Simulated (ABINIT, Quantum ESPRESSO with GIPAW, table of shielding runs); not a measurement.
# Shieldings in CsI in space group Pm-3m from a nuclear dipole's orbital moment, part 3 of 3

How well do two plane-wave methods agree on the shieldings of CsI in space group Pm-3m?

ABINIT 10.8.3 and Quantum ESPRESSO with GIPAW.

So far, shielding along dipole (ppm): step 4 (converse method: dipole on Cs1; PBE, zora 0, 19 Ha, 4×4×4 …, PBE JTH, ABINIT) 5306; step 5 (PBE JTH spin-orbit, zora 3) 5347; step 6 (r2SCAN JTH, cutoff 23 Ha, pawecutdg 46 Ha) 5506.

## Step 7: A run with a fault

Level of this step: DFT, PBE, plane-wave PAW (JTH 2.0), scalar-relativistic datasets, non-relativistic dipole terms (zora 0), shielding from the orbital moment that a nuclear dipole induces (ABINIT).

run.abi reads:

```
ndtset 2
acell 3*1.0 Angstrom
rprim
  4.56670000 0.00000000 0.00000000
  0.00000000 4.56670000 0.00000000
  0.00000000 0.00000000 4.56670000
natom 2
ntypat 2
znucl 55 53
typat 1 2
xred
  0.00000000 0.00000000 0.00000000
  0.50000000 0.50000000 0.50000000
pseudos "Cs_PBE_JTH.xml, I_PBE_JTH.xml"
ecut 5
pawecutdg 10
pawovlp -1
kptopt 3
ngkpt 4 4 4
nshiftk 1
shiftk 0.5 0.5 0.5
nband 8
occopt 1
nsym 1
symmorphi 0
istwfk *1
chkprim 0
chksymbreak 0
chksymtnons 0
optforces 0
optstress 0
pawcpxocc 2
usexcnhat 0
paral_atom 0
paral_kgb 0
prtden 0
prteig 0
prtebands 0
prtgsr 0
natnd 1
iatnd 1
atndlist 1 0 0
tolvrs1 1d-14
nstep1 50
rfddk2 1
rfdir2 1 1 1
iscf2 -3
getwfk2 -1
orbmag2 2
tolwfr2 1d-18
nstep2 30
prtwf2 0
```

Launch:

```
abinit run.abi > log
```

Numbers of over 12 decimals in the logs are rounded to 6 here.

The log of the run:

```text
DATASET    1 : space group P1 (#  1); Bravais aP (primitive triclinic)
[...]
Values of the parameters that define the memory need for DATASET  1.
     intxc =       0    ionmov =       0      iscf =      17    lmnmax =      18
     lnmax =       6     mgfft =      18  mpssoang =       3    mqgrid =    3001
     natom =       2  nloc_mem =       2    nspden =       1   nspinor =       1
    nsppol =       1      nsym =       1    n1xccc =       1    ntypat =       2
    occopt =       1   xclevel =       2
       mpw =         347          nfft =        5832          nkpt =          64
 PAW method is used; the additional fine FFT grid is defined by:
   mgfftf=        27    nfftf =     19683
[...]
DATASET    2 : space group P1 (#  1); Bravais aP (primitive triclinic)
[...]
Values of the parameters that define the memory need for DATASET  2 (RF).
     intxc =       0      iscf =      -3    lmnmax =      18     lnmax =       6
     mgfft =      18  mpssoang =       3    mqgrid =    3001     natom =       2
  nloc_mem =       2    nspden =       1   nspinor =       1    nsppol =       1
      nsym =       1    n1xccc =       1    ntypat =       2    occopt =       1
   xclevel =       2
      nfft =        5832          nkpt =          64
[...]
acell      1.8897261259E+00  1.8897261259E+00  1.8897261259E+00 Bohr
              amu      1.32905430E+02  1.26904470E+02
         atndlist      1.0000000000E+00  0.0000000000E+00  0.0000000000E+00
[...]
ecut      5.00000000E+00 Hartree
           getwfk1          0
           getwfk2         -1
            iatnd        1    0
             iscf1         17
             iscf2         -3
              ixc     -101130
           jdtset        1    2
     [kpt list left out]
           kptopt           3
         kptrlatt        4    0    0      0    4    0      0    0    4
[...]
natnd           1
            natom           2
            nband           8
           ndtset           2
            ngfft          18      18      18
          ngfftdg          27      27      27
             nkpt          64
            nstep1         50
            nstep2         30
             nsym           1
           ntypat           2
        nucdipmom      1.0000000000E+00  0.0000000000E+00  0.0000000000E+00
[...]
occ      2.000000  2.000000  2.000000  2.000000  2.000000  2.000000
[...]
optforces           0
        optstress           0
           orbmag1          0
           orbmag2          2
        pawcpxocc           2
        pawecutdg      1.00000000E+01 Hartree
          pawovlp     -1.0000000000E+00
[...]
rfddk1          0
[...]
eovl1 =  -7.77515852E-02
  No Ewald or frozen-wf contrib.: the relaxation energy is the total one
 2DEtotal=   -0.9979272331E+01 Ha. Also 2DEtotal=   -0.271549833857E+03 eV
    (  non-var. 2DEtotal :   -9.9792723303E+00 Ha)
[...]
symkpt : not enough symmetry to change the number of k points.

 Initialisation of the first-order wave-functions :
  ireadwf=   0
[...]
solver: {iscf: -3, nstep: 30, nline: 4, wfoptalg: 10, }
tolerances: {tolwfr: 1.00E-18, }
[...]
ETOT  2  -9.979271     -4.540E-03 3.170E-06 0.000E+00
 ETOT  3  -9.979272     -1.313E-06 1.379E-09 0.000E+00
 ETOT  4  -9.979272     -1.079E-09 3.117E-12 0.000E+00
 ETOT  5  -9.979272     -2.112E-12 1.521E-14 0.000E+00
 ETOT  6  -9.979272      1.954E-14 2.017E-16 0.000E+00
 ETOT  7  -9.979272     -1.954E-14 1.229E-18 0.000E+00
 ETOT  8  -9.979272      0.000E+00 9.986E-19 0.000E+00

 At SCF step    8   max residual=  9.99E-19 < tolwfr=  1.00E-18 =>converged.
[...]
----iterations are completed or convergence reached----
[...]
f-sum rule ratio=    1.0794877557E+00
 Expectation of eigenvalue derivatives (hartree) for nkpt=  64  k points:
  (in case of degenerate eigenvalues, averaged derivative)
 [levels by k-point left out]

 Nine components of 2nd-order total energy (hartree) are
 1,2,3: 0th-order hamiltonian combined with 1st-order wavefunctions
     kin0=   1.73583137E+01 eigvalue=   4.56073647E+00  local=  -1.07938718E+01  nclr dpl0=  -6.35922932E-08
 4,5,6: 1st-order hamiltonian combined with 1st and 0th-order wfs
     kin1=  -1.83115344E+01  Hartree=   0.00000000E+00     xc=   0.00000000E+00  nclr dpl1=   3.75963200E-09
 7,8,9: eventually, occupation + non-local contributions
    edocc=   0.00000000E+00     enl0=  -1.30140921E+00   enl1=  -1.49150713E+00
 10: eventually, PAW "on-site" Hxc contribution: epaw1=   0.00000000E+00
 1-10 gives the relaxation energy (to be shifted if some occ is /=2.0)
   erelax=  -9.97927233E+00
 11 Contribution from 1st-order change of wavefunctions overlap
 eovl1 =  -7.77515855E-02
  No Ewald or frozen-wf contrib.: the relaxation energy is the total one
 2DEtotal=   -0.9979272326E+01 Ha. Also 2DEtotal=   -0.271549833705E+03 eV
    (  non-var. 2DEtotal :   -9.9792723250E+00 Ha)
[...]
Orbital magnetic moment computed with DFPT derivative wavefunctions

 Orbital magnetic moment, Cartesian directions :
 -5.47421584E-03  9.54479610E-10  9.58900860E-10

 Chern vector, Cartesian directions :
 -9.65696453E-07 -5.25206165E-12  8.45640225E-13

 Orbital magnetic moment, term-by-term breakdown :
     rho(1) CC :  -4.37215450E-03  2.13200804E-10  2.68727567E-10
    rho(1) VV1 :  -1.37073159E-03 -2.76026363E-12 -1.57816395E-11
    rho(1) VV2 :   2.22947224E-05  4.88506914E-13  5.78047205E-13
     rho(0) NL :   6.26864887E-03  6.29752655E-10  6.86611133E-10
   <L_R> terms :  -3.29490967E-05  1.13797560E-10  1.87649135E-11
 <A0.An> terms :  -4.57019913E-06  3.47342289E-16  8.39375182E-16
    Lamb terms :  -5.98475404E-03  0.00000000E+00  0.00000000E+00
 Chern vector, term-by-term breakdown :
  Ch CC :  -4.26801103E-06 -5.27729572E-12  7.43679985E-13
 Ch vv1 :   3.30231458E-06  2.52340610E-14  1.01960240E-13
 Ch vv2 :   4.46677531E-22  2.53170426E-21 -2.22303921E-22
[...]
---- first-order wavefunction calculations are completed ----

 respfn : d/dk was computed, but no 2DTE, so no DDB output.

== END DATASET(S) ==

[key lines of the parts left out:]
Total energy DC (eV): -4.05535890183241E+05
```

The run ends, but the fault (a cutoff far too low) gives 5474.2 ppm where the run without it gave 5306.0, with a Chern vector of length 9.7e-07 for each unit of dipole.

## Step 8: All levels side by side

The runs with the dipole on the other atom differ from those above in iatnd alone.

| level | dipole on | shielding along it (ppm) | Chern vector |
| --- | --- | --- | --- |
| PBE, zora 0, 19 Ha, 4×4×4 (shifted) | Cs1 | 5306.0 | 2.8e-07 |
| PBE, zora 0, 19 Ha, 4×4×4 (shifted) | I2 | 4537.1 | 2.4e-06 |
| PBE, zora 3, 19 Ha, 4×4×4 (shifted) | Cs1 | 5347.3 | 1.3e-06 |
| PBE, zora 3, 19 Ha, 4×4×4 (shifted) | I2 | 4598.7 | 6.3e-07 |
| r2SCAN, zora 0, 23 Ha, 4×4×4 (shifted) | Cs1 | 5505.8 | 6.7e-07 |
| r2SCAN, zora 0, 23 Ha, 4×4×4 (shifted) | I2 | 4692.7 | 2.4e-06 |

Isotropic shieldings in ppm, all without the macroscopic shape term. Core time is summed over the runs of a row, on shared hosts.

| method | functional | relativity | cutoff | mesh | core time | σ Cs1 | σ I2 |
| --- | --- | --- | --- | --- | --- | --- | --- |
| GIPAW (in doubt) | PBE | scalar | 55 Ry | 4×4×4 | 3.4 min | 5269.8 | 4305.1 |
| converse (too coarse for a site) | PBE | zora 0 | 19 Ha | 4×4×4, shifted | – | 5306.0 | 4537.1 |
| converse (too coarse for a site) | PBE | zora 3 | 19 Ha | 4×4×4, shifted | – | 5347.2 | 4598.7 |
| converse (too coarse for a site) | r2SCAN | zora 0 | 23 Ha | 4×4×4, shifted | – | 5505.8 | 4692.7 |

## Step 9: What came out

```
σ_iso of 133Cs (Cs1), GIPAW, in doubt                 : 5269.8 ppm
σ_iso of 133Cs (Cs1), converse, zora 0, not converged : 5306.0 ppm
σ_iso of 127I (I2), GIPAW, in doubt                   : 4305.1 ppm
σ_iso of 127I (I2), converse, zora 0, not converged   : 4537.1 ppm
```

**Reading.** On the one mesh run at this cutoff the Chern vector is over 2.5e-7 for the dipole on Cs1 and I2, so the converse value there is not converged with mesh or cutoff. The converse values lie +36.2 ppm (Cs1) and +232.0 ppm (I2) from GIPAW's, which are in doubt themselves. GIPAW's own mesh and cutoff were not varied. Going from zora 0 to zora 3 on the same mesh moves Cs1 by +41.2 ppm and I2 by +61.6 ppm. These runs aren't converged for every site and their mesh errors needn't cancel. That step holds the scalar ZORA dipole terms as well as spin-orbit coupling, for the valence alone: the frozen cores keep their Lamb term, so their own relativistic and spin response, hundreds to thousands of ppm on an atom as heavy as Cs, is missing. The spin response has no exchange-correlation kernel (nspden 1). r2SCAN in place of PBE moves Cs1 by +199.8 ppm and I2 by +155.7 ppm; the datasets were made with PBE. The mesh is too coarse for a site at least, so part of that may be mesh error. The GIPAW run fails our soundness test (its mesh may be too coarse for these ions, by the f-sum rule or their weight), so its values are no yardstick here and agreement or difference proves little. GIPAW's log warns of levels that differ between two diagonalisations, on empty bands alone, which the response doesn't use. pw.x replaced augmentation functions and says that this moves results, a possible part of the difference between the programs. This build of gipaw.x prints that it isn't audited and that its numbers are no references by themselves. Atoms are fixed at the given structure, with no thermal motion. The shape term of a sphere, left out, would add about 9 ppm to every shielding, by GIPAW's valence susceptibility.

[Banner, clock, file and dataset-listing lines were taken out of the logs.]

[Logs are printed without paths, hosts, clocks, repeated set-up lines and the standing remarks that a program may print on its own settings, such as how far it seeks lower states.]

[Hosts, paths, dates, database ids (printed as entryN), source tags and the programs' standing remarks are cut or masked in the printed files.]

[This study's Quantum ESPRESSO runs used a patched development version (8.0dev).]
